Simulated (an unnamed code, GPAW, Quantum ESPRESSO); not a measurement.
# Monolayer H-NiS2: surface electronic structure, part 2 of 7

Wanted: the bands by layer, the work function or ionisation potential, and valence spectra of monolayer H-NiS2.

unnamed code, Quantum ESPRESSO 7.5 and GPAW 26.7.0; DFT, PBEsol, plane-wave PAW, default files, scalar-relativistic (the session's first sound run).

So far, work function, upper face (eV): step 3 (relaxing the atoms) 3.96.

## (4) Bands by layer

The main run: bands along the zone's path, the projected DOS and the planar potential.

The input, input.yaml:

```yaml
crystal:
  lattice:
    - [3.417458753, 0.0, 0.0]
    - [-1.7087293765, 2.9596060965, 0.0]
    - [0.0, 0.0, 17.1434411046]
  atoms:
    - { symbol: S, position: [0.6666666667, 0.3333333333, 0.562997675] }
    - { symbol: Ni, position: [0.3333333333, 0.6666666667, 0.5], spin: 1.0 }
    - { symbol: S, position: [0.6666666667, 0.3333333333, 0.437002325] }
magnetization:
  spin_polarized: true
kpoints:
  mp_grid: { grid: [12, 12, 1] }
scf:
  occupations: { method: fermi_dirac, width: 0.05 }
  n_extra_bands: 8
hamiltonian:
  xc: pbesol
  pseudopotentials: { kind: paw }
output:
  forces: true
  write_potential: true
  volumetric_format: []
  efg: { contact_densities: true }
  dos:
    projected: true
    de: 0.05
    e_range: [-30, 12]
    method: { smearing: { sigma: 0.15, scheme: gaussian } }
  eigenstates:
    kpoints:
      - [0.33333333, 0.33333333, 0.0]
      - [0.31666667, 0.31666667, 0.0]
      - [0.3, 0.3, 0.0]
      - [0.28333333, 0.28333333, 0.0]
      - [0.26666667, 0.26666667, 0.0]
      - [0.25, 0.25, 0.0]
      # [... 40 more points ...]
      - [0.36666667, 0.26666667, 0.0]
      - [0.35, 0.3, 0.0]
    e_range: [-8.0, 4.0]
    unfold:
      supercell_matrix: [[1, 0, 0], [0, 1, 0], [0, 0, 1]]
      layers:
        axis: 3
        edges: [0.20416, 0.408319, 0.422902, 0.577098, 0.591681, 0.79584]
```

Run with:

```console
$ dft run input.yaml --threads 8 --pin off --max-ram 14336MiB --backend cpu --events-out ev --progress --plain --runs-dir out
```

Numbers of over 12 decimals in the logs are rounded to 6 here.

Output:

```text
[...]
Crystal: 3 atoms, lattice volume = 173.394 Å³
Basis set: ecut = 420 eV, 3381 PW (Γ), exchange–correlation on 48×48×240 points (8 copies of the dense FFT grid, shifted against one another)
Bands: 23, of which v1, the nominal top of the filled ones, is band 15 counted from 1 (14 counted from 0)
Symmetry: 12 space group operations
[...]
k-points: 19 of 144 (time reversal used)
[...]
Starting moments: Σ|m| = 1 μB on 1 of 3 sites
[...]
SCF iter  12: F=-7575.070214 eV  HF=-7575.070214 eV  |F-HF|=2.46e-11  |Δ(HF+E_count)|=  3.52e-10  Δρ=1.21e-7 (↑1.21e-7 ↓7.36e-8)  dr2=3.79e-11  dr2_m=2.78e-12  M=0.000 μB ∫|m|=0.000 μB  ethr=1.00e-12  ⟨swp⟩=13.3  Hψ=6135  notcnv=0
SCF 1 converged in 12 iterations: F = -7575.070214 eV  dr2 = 3.79e-11
[...]
WARN: The input density's exchange-correlation potential varies sharply where the density is thin. Do not read a vacuum level from v_tot or v_xc, or from such a field of the output density. On a cell that repeats whose density bears no net charge and no dipole along the vacuum's axis use v_es (v_loc + v_h of the components); under efield.dipole_correction with no amplitude use v_es + v_field, which holds any external [...]
NSCF: frozen V_eff on 48 k-points
SCF converged after 12 iterations
Magnetization: 0.0000 μB (15.0000 up, 15.0000 down)
Absolute magnetization: 0.0000 μB (∫|ρ↑−ρ↓|, with the PAW one-centre terms)
[...]
Per-site moments (μB) at R_I (Å): [(1.39560554296199e-7, 0.890997), (1.6408200727299012e-6, 0.927841), (1.3956055433122232e-7, 0.890997)]
Free energy (F): -7575.070214 eV
[...]
Internal energy: -7575.058429 eV  (E = F + TS)
E sigma→0 (E₀):  -7575.064321 eV
Entropy (-TS):   -0.011784 eV (-3.928 meV/atom)
Fermi energy:    -0.011313 eV
[...]
--- Forces (eV/Å), atoms counted from 1 ---
  atom   1  S      0.00000000    -0.00000000     0.02497964
  atom   2  Ni     0.00000000    -0.00000000     0.00000000
  atom   3  S     -0.00000000     0.00000000    -0.02497964
  max |Σ_I F_I| component: 3.70e-17 eV/Å
--- PAW observables at the nuclei: V_zz in 10²¹ V/m², potentials from the cell's mean, atoms counted from 1 ---
  atom   1  S  V_zz =   +10.529502   η = 0.0000   by run symmetry: allowed
            electrostatic potential = -1622.899725 V   contact ρ = 19705.811817 e/Å³   contact ρ_s (e/Å³): all electrons +0.000004, valence +0.000004
  atom   2  Ni V_zz =   +13.172048   η = 0.0000   by run symmetry: allowed
[...]
atom   3  S  V_zz =   +10.529502   η = 0.0000   by run symmetry: allowed
[...]
--- Band table (eV; the first three rows and the last of 38) ---
  k-point 0 ↑: bands = [... 11 lower, -1.8878, -0.1172, 0.1321, 0.1321, 0.3118, 0.3118, 2.5483, 3.4944, ... 4 higher]
  k-point 1 ↑: bands = [... 11 lower, -1.9344, -0.2164, -0.1910, -0.0330, 0.2045, 0.3515, 3.0012, 3.6089, ... 4 higher]
  k-point 2 ↑: bands = [... 11 lower, -2.0897, -0.8181, -0.7290, -0.4379, 0.4034, 0.4508, 3.7229, 3.9525, ... 4 higher]
  k-point 18 ↓: bands = [... 11 lower, -2.7737, -2.7441, -2.5378, -1.4477, -0.0297, 1.9948, 5.2068, 5.8903, ... 4 higher]
```

Run time: 6 s. Hardware: 8 threads of Arm Neoverse V2, shared host; peak memory 0.63 GiB; 41 s of CPU time.

This step gave:

* free energy: -7575.0702 eV
* energy at zero smearing: -7575.0643 eV
* zero of energy: Fermi level
* share of occupied states in no projected shell: 0.0166 of the occupied states in the window
* DOS at the Fermi level: 1.417 states/eV/cell

A(k,E), total, spin up over k along the path and E. Zero: Fermi level.

Values in eV⁻¹, 12 rows by 16 columns, each cell a mean:
```
0.03 0.03 0.02 0.02 0.19 1.42 1.09 1.41 0.89 0.04 0.13 0.28 0.36 0.04 0.03 0.03
0.82 0.56 0.12 0.05 0.04 0.16 0.83 0.43 0.07 0.04 0.07 0.20 0.48 0.58 0.75 0.83
0.20 0.47 0.91 0.86 0.25 0.14 0.18 0.16 0.15 0.42 1.02 1.01 0.77 0.51 0.29 0.19
0.72 0.86 0.95 1.10 1.78 2.53 3.87 3.24 2.03 1.61 0.97 0.84 0.81 0.92 0.90 0.73
0.38 0.25 0.23 0.59 2.24 2.33 1.02 1.65 2.66 1.26 0.26 0.12 0.10 0.11 0.19 0.37
1.03 1.09 1.78 2.43 0.98 0.73 0.86 0.82 0.63 1.84 2.65 2.04 1.42 1.23 1.07 1.03
2.68 2.63 2.02 1.09 0.88 0.45 0.29 0.34 0.70 0.99 1.13 1.84 2.47 2.61 2.68 2.68
0.89 0.62 0.39 0.41 0.86 1.61 1.76 1.73 1.25 0.42 0.23 0.22 0.22 0.26 0.48 0.88
0.52 0.79 1.27 1.68 1.22 0.47 0.31 0.35 0.84 1.70 1.93 1.66 1.48 1.17 0.90 0.53
1.84 1.95 1.84 1.13 1.14 1.71 1.84 1.82 1.35 1.05 1.12 1.67 2.05 2.35 2.08 1.84
1.10 1.02 0.78 1.05 1.36 0.69 0.39 0.48 1.16 1.20 0.92 0.67 0.48 0.48 0.88 1.10
1.04 0.95 0.95 0.88 0.52 0.61 0.75 0.70 0.50 0.76 0.93 0.46 0.16 0.25 0.82 1.04
```
Columns: k along the path (Å⁻¹) from 0 to 2.9; rows upwards: E (eV) from -7.7 to 3.7.

A(k,E), total, spin dn over k along the path and E. Zero: Fermi level.

Values in eV⁻¹, 12 rows by 16 columns, each cell a mean:
```
0.03 0.03 0.02 0.02 0.19 1.42 1.09 1.41 0.89 0.04 0.13 0.28 0.36 0.04 0.03 0.03
0.82 0.56 0.12 0.05 0.04 0.16 0.83 0.43 0.07 0.04 0.07 0.20 0.48 0.58 0.75 0.83
0.20 0.47 0.91 0.86 0.25 0.14 0.18 0.16 0.15 0.42 1.02 1.01 0.77 0.51 0.29 0.19
0.72 0.86 0.95 1.10 1.78 2.53 3.87 3.24 2.03 1.61 0.97 0.84 0.81 0.92 0.90 0.73
0.38 0.25 0.23 0.59 2.24 2.33 1.02 1.65 2.66 1.26 0.26 0.12 0.10 0.11 0.19 0.37
1.03 1.09 1.78 2.43 0.98 0.73 0.86 0.82 0.63 1.84 2.65 2.04 1.42 1.23 1.07 1.03
2.68 2.63 2.02 1.09 0.88 0.45 0.29 0.34 0.70 0.99 1.13 1.84 2.47 2.61 2.68 2.68
0.89 0.62 0.39 0.41 0.86 1.61 1.76 1.73 1.25 0.42 0.23 0.22 0.22 0.26 0.48 0.88
0.52 0.79 1.27 1.68 1.22 0.47 0.31 0.35 0.84 1.70 1.93 1.66 1.48 1.17 0.90 0.53
1.84 1.95 1.84 1.13 1.14 1.71 1.84 1.82 1.35 1.05 1.12 1.67 2.05 2.35 2.08 1.84
1.10 1.02 0.78 1.05 1.36 0.69 0.39 0.48 1.16 1.20 0.92 0.67 0.48 0.48 0.88 1.10
1.04 0.95 0.95 0.88 0.52 0.61 0.75 0.70 0.50 0.76 0.93 0.46 0.16 0.25 0.82 1.04
```
Columns: k along the path (Å⁻¹) from 0 to 2.9; rows upwards: E (eV) from -7.7 to 3.7.

A(k,E), top over k along the path and E. Zero: Fermi level.

Values in eV⁻¹, 12 rows by 16 columns, each cell a mean:
```
0.01 0.01 0.01 0.00 0.06 0.43 0.50 0.51 0.23 0.01 0.02 0.05 0.07 0.01 0.01 0.01
0.31 0.21 0.04 0.01 0.01 0.03 0.10 0.06 0.02 0.01 0.02 0.07 0.18 0.22 0.28 0.31
0.07 0.17 0.35 0.32 0.08 0.03 0.03 0.03 0.04 0.16 0.40 0.35 0.24 0.17 0.10 0.06
0.11 0.14 0.17 0.25 0.52 0.56 0.61 0.58 0.56 0.43 0.16 0.12 0.11 0.13 0.14 0.11
0.05 0.03 0.02 0.05 0.25 0.38 0.34 0.37 0.34 0.11 0.02 0.01 0.01 0.01 0.02 0.05
0.03 0.04 0.14 0.22 0.10 0.07 0.09 0.08 0.07 0.20 0.23 0.15 0.09 0.07 0.04 0.03
0.14 0.16 0.11 0.08 0.08 0.04 0.03 0.03 0.06 0.08 0.08 0.12 0.17 0.18 0.16 0.14
0.12 0.07 0.04 0.04 0.05 0.07 0.06 0.06 0.06 0.03 0.02 0.02 0.02 0.02 0.05 0.12
0.09 0.12 0.14 0.14 0.07 0.02 0.01 0.02 0.05 0.12 0.17 0.14 0.10 0.11 0.13 0.09
0.46 0.43 0.27 0.10 0.07 0.08 0.07 0.07 0.07 0.07 0.11 0.29 0.42 0.44 0.44 0.46
0.13 0.15 0.25 0.32 0.29 0.17 0.11 0.13 0.25 0.31 0.34 0.25 0.18 0.16 0.16 0.13
0.09 0.08 0.09 0.12 0.14 0.23 0.29 0.27 0.17 0.13 0.09 0.04 0.02 0.03 0.07 0.09
```
Columns: k along the path (Å⁻¹) from 0 to 2.9; rows upwards: E (eV) from -7.7 to 3.7.

A(k,E), middle over k along the path and E. Zero: Fermi level.

Ten even steps from '_' (0.0 eV⁻¹) to '@' (8.1 eV⁻¹), each cell a mean:
```
__________________::..______..::..__________....____________
____________________::::__..::______________________________
______________________..::..________________________________
::::::..__________________________________....::::::::::::::
________..::..________________________..::..________________
____________..::..________________::--::::::::::::__________
____..::::::::::--==++%%@@%%++====::....__________::::..____
::::....________..==%%**==**%%++..____________________..::::
______________::**++..______..==**==..______________________
::::::------++##--______________::****==::..________..::::::
........--++==..__..::::----::....__::**####++++====--::....
::--++**++::::----::..______....------::::--********++==--::
%%%%**==----..________________________::----------==++##%%%%
____________________..........______________________________
::::::::::::::--++****************==::______________..::::::
______....::----..______________..--++++==----------::______
______..----..____________________....--++**++++++::..______
====----------------++******++==----::............==++======
....----::::::::::--::..____..----::................::--....
::--..________....______________....__________________..::::
--..______..::::..................::::..________________..--
__::::--::..__________________________::::..________::--::__
```
Columns: k along the path (Å⁻¹) from 0 to 2.9; rows upwards: E (eV) from -7.7 to 3.7.

Peaks of A(k,E) at the labelled points: for each region the eleven nearest the zero at most, each over 6 % of that point's highest, and the highest may be left out; weight and spread sum the levels within three half widths or 0.3 eV, so near peaks share levels. Peaks of the spectral function, the first 40 of 78 rows:

| point | weight on | E (eV) | A (1/eV) | weight near the peak | rms spread of levels (eV) |
| --- | --- | --- | --- | --- | --- |
| K | total | -7.12 | 6.693 | 2 | 0 |
| K | total | -6.64 | 6.762 | 2 | 0 |
| K | total | -5.6 | 8.187 | 4 | 0.085 |
| K | total | -5.44 | 8.19 | 4 | 0.085 |
| K | total | -3.86 | 6.551 | 2 | 0 |
| K | total | -2.74 | 13.66 | 6 | 0.105 |
| K | total | -2.54 | 8.795 | 6 | 0.105 |
| K | total | -1.44 | 6.545 | 2 | 0 |
| K | total | -0.02 | 6.45 | 2 | 0 |
| K | total | 2 | 6.378 | 2 | 0 |
| K | top | -7.12 | 0.28 | 0.082 | 0 |
| K | top | -6.64 | 0.288 | 0.082 | 0 |
| K | top | -5.6 | 1.474 | 0.526 | 0.064 |
| K | top | -3.86 | 0.617 | 0.192 | 0 |
| K | top | -2.52 | 0.415 | 0.146 | 0.073 |
| K | top | -0.02 | 0.476 | 0.148 | 0 |
| K | top | 2 | 1.204 | 0.379 | 0 |
| K | middle | -7.12 | 5.531 | 1.656 | 0 |
| K | middle | -6.64 | 5.586 | 1.66 | 0 |
| K | middle | -5.44 | 6.015 | 2.444 | 0.08 |
| K | middle | -3.86 | 4.266 | 1.288 | 0 |
| K | middle | -2.74 | 13.2 | 5.606 | 0.102 |
| K | middle | -2.54 | 7.738 | 5.606 | 0.102 |
| K | middle | -1.44 | 6.368 | 1.953 | 0 |
| K | middle | -0.02 | 4.922 | 1.524 | 0 |
| K | middle | 2 | 3.758 | 1.176 | 0 |
| Γ | total | -6.88 | 6.408 | 2 | 0 |
| Γ | total | -5.44 | 12.8 | 4 | 0 |
| Γ | total | -3.68 | 12.76 | 4 | 0 |
| Γ | total | -1.88 | 6.493 | 2 | 0 |
| Γ | total | -0.1 | 8.907 | 6 | 0.118 |
| Γ | total | 0.16 | 16.7 | 10 | 0.158 |
| Γ | total | 0.32 | 16.19 | 8 | 0.09 |
| Γ | total | 2.56 | 6.502 | 2 | 0 |
| Γ | total | 3.5 | 6.453 | 2 | 0 |
| Γ | top | -6.88 | 1.284 | 0.405 | 0 |
| Γ | top | -5.44 | 0.211 | 0.064 | 0 |
| Γ | top | -3.68 | 0.191 | 0.058 | 0 |
| Γ | top | -1.88 | 0.307 | 0.093 | 0 |
| Γ | top | -0.1 | 1.908 | 0.707 | 0.1 |

The DOS has structure finer than the step of the table below, so its rows give means over 1 eV, whole bins alone (the curve runs from -19.2 to 5.92 eV). Peaks (eV: height): total -5.2: 4.71, -4.1: 4.75, -2.7: 4.66, 4.8: 4.74; S 3p -5.9: 3.17, -5.2: 3.16, -4.1: 2.43, 0.3: 2.69; Ni 3d -5.3: 1.53, -4.1: 2.26, -2.7: 4.27, -1.5: 3.31; S 3s -16.3: 2.35, -12.3: 2.81, -5.9: 0.527; Ni 4p* 4.8: 4.25, 5.4: 2.24.

* holds the states left over by the projection beside any projected weight of its own. The DOS by E, zero at the Fermi level; means over each step; values in states/eV/cell:

```csv
E (eV),total,S 3p,Ni 3d,S 3s,Ni 4p*,Ni 4s
-18,0.00272,2.8e-4,2.0e-5,0.00165,0,7.6e-4
-17,0.967,0.116,0.0149,0.665,0.00138,0.167
-16,1.03,0.133,0.0291,0.819,0.00279,0.0432
-15,0,0,0,0,0,0
-14,0,0,0,3.6e-6,0,0
-13,0.753,0.0564,0.0185,0.674,5.8e-4,0
-12,1.25,0.0684,0.0730,1.10,3.2e-4,0
-11,0,0,0,0,0,0
-10,0,0,0,0,0,0
-9,0,0,0,0,0,0
-8,0.745,0.571,0.0313,0.00513,0.0181,0.119
-7,1.28,0.939,0.154,0.0236,0.0286,0.132
-6,2.44,1.79,0.302,0.262,0.0495,0.0337
-5,2.92,1.93,0.902,0.0237,0.0588,0.00870
-4,2.61,1.21,1.36,0.00328,0.0297,0
-3,1.65,0.0711,1.50,0.0114,0.0473,0.0128
-2,3.75,0.761,2.85,0.0421,0.0801,0.0255
-1,2.13,0.639,1.42,0.0155,0.0521,0.00684
0,2.02,1.25,0.687,0.0255,0.0556,0.00198
1,1.45,1.02,0.326,0.0556,0.0456,0
2,1.02,0.771,0.127,0.0841,0.0349,0.00250
3,0.131,0.00540,0.00130,0.0198,0.0506,0.0541
4,1.71,0.101,0.0306,0.0605,1.15,0.366
5,2.74,0.0965,0.0318,0.0183,2.42,0.177
```

This run's widths, added to any smearing of the DOS itself: Gaussian 0.1 eV, Lorentzian 0.1 eV plus 0.08 an eV of depth. Table of intensity by binding energy, zero at the Fermi level; values in % of the maximum within 13 eV:

| binding energy (eV) | 21.2 eV | 60 eV | 150 eV | 1486.7 eV | 8047.8 eV |
| --- | --- | --- | --- | --- | --- |
| -1 | 1.36 | 1.49 | 1.44 | 1.74 | 0.686 |
| 0 | 17.4 | 13.3 | 12.8 | 14.7 | 3.33 |
| 1 | 35.4 | 44.9 | 44.3 | 46.1 | 8.29 |
| 2 | 54.0 | 94.2 | 93.5 | 95.0 | 17.8 |
| 3 | 17.5 | 41.1 | 41.1 | 40.6 | 6.99 |
| 4 | 70.4 | 57.8 | 56.4 | 61.7 | 10.8 |
| 5 | 85.9 | 43.3 | 41.0 | 52.6 | 15.1 |
| 6 | 79.0 | 29.8 | 26.5 | 50.4 | 35.8 |
| 7 | 41.3 | 14.2 | 12.8 | 23.1 | 16.8 |
| 8 | 23.5 | 6.99 | 6.11 | 12.9 | 11.9 |
| 9 | 4.62 | 2.15 | 1.82 | 4.84 | 5.44 |
| 10 | 2.06 | 1.77 | 1.37 | 5.46 | 7.57 |
| 11 | 1.22 | 2.92 | 2.03 | 11.7 | 18.0 |
| 12 | - | 11.0 | 7.23 | 49.2 | 78.6 |
| 13 | - | 8.83 | 5.68 | 40.5 | 65.2 |
| 14 | - | 2.94 | 1.93 | 13.0 | 20.9 |
| 15 | - | 2.92 | 1.91 | 13.1 | 21.2 |
| 16 | - | 7.58 | 4.87 | 35.1 | 57.5 |
| 17 | - | 7.34 | 4.68 | 34.7 | 57.8 |
| 18 | - | 2.51 | 1.62 | 11.7 | 19.5 |
| 19 | - | 1.06 | 0.703 | 4.75 | 7.78 |

Maxima picked by a test of local sharpness, so broad peaks and shoulders can be missing; peaks within 0.45 eV of a curve's cut are left out. Valence peaks, by row:

```csv
photon energy (eV),binding energy (eV),height (% of the maximum within 13 eV),main shell,its share (%)
21.2,7.35,42.43,S 3p,97.06
21.2,5.3,100,S 3p,93.89
21.2,4.1,74.11,S 3p,86.91
21.2,2,54.44,S 3p,67.05
21.2,1.55,54.86,S 3p,67.49
21.2,0.15,25.87,S 3p,88.23
60,16.45,9.466,S 3s,81.65
60,12.35,13.79,S 3s,82.42
60,5.25,47.98,Ni 3d,61.37
60,4.1,59.54,Ni 3d,79.47
60,2.5,100,Ni 3d,96.15
60,2.15,99.78,Ni 3d,93.21
60,1.5,95.1,Ni 3d,92.37
150,16.45,6.053,S 3s,74.51
150,12.35,8.968,S 3s,73.93
150,5.2,45.17,Ni 3d,66.2
150,4.1,57.98,Ni 3d,82.16
150,2.55,100,Ni 3d,97.1
150,2.15,99.24,Ni 3d,94.36
150,1.5,94.53,Ni 3d,93.56
1487,16.45,44.3,S 3s,91.63
1487,12.4,62.38,S 3s,95.69
1487,5.3,60.62,Ni 3d,43.98
1487,4.1,63.75,Ni 3d,68.72
1487,2.15,100,Ni 3d,86.11
1487,1.5,94.51,Ni 3d,86.05
8048,16.45,72.95,S 3s,92.6
8048,12.4,100,S 3s,99.34
8048,7.45,18.55,Ni 4s,59.84
8048,5.9,37.61,S 3s,73.67
8048,4.1,11.31,S 3p,38.44
8048,2.15,18.77,Ni 3d,44.07
8048,1.55,14.95,Ni 3d,51.69
8048,0.2,5.033,S 3s,33.33
```

From the Fermi level. Table of planar mean, electrostatic potential by z:

z (Å), planar mean, electrostatic potential (eV) and a bar from the least value:
```
      0.0        4.0 ##############################
      0.5        4.0 ##############################
      1.0        4.0 ##############################
      1.5        4.0 ##############################
      2.0        4.0 ##############################
      2.5        4.0 ##############################
      3.0        4.0 ##############################
      3.5        4.0 ##############################
      4.0        4.0 ##############################
      4.5        4.0 ##############################
      5.0        3.9 ##############################
      5.5        3.9 ##############################
      6.0        3.6 #############################
      6.5        2.1 ##########################
      7.0       -4.0 ###############
      7.5       -7.9 ########
      8.0      -10.6 ##
      8.5      -11.9 
      9.0      -11.2 #
      9.5       -8.5 ######
     10.0       -5.7 ############
     10.5        1.0 ########################
     11.0        3.4 #############################
     11.5        3.8 ##############################
     12.0        3.9 ##############################
     12.5        4.0 ##############################
     13.0        4.0 ##############################
     13.5        4.0 ##############################
     14.0        4.0 ##############################
     14.5        4.0 ##############################
     15.0        4.0 ##############################
     15.5        4.0 ##############################
     16.0        4.0 ##############################
     16.5        4.0 ##############################
     17.0        4.0 ##############################
```

(Continued in part 3 of 7.)

[Logs are printed without paths, hosts, clocks, repeated set-up lines and the standing remarks that a program may print on its own settings, such as how far it seeks lower states.]

[Hosts, paths, dates, database ids (printed as entryN), source tags and the programs' standing remarks are cut or masked in the printed files.]

[Maps of the electrostatic potential energy from the unnamed code leave out the sawtooth potential of an applied field or a dipole correction, so their vacuum need not be flat; work functions include it.]
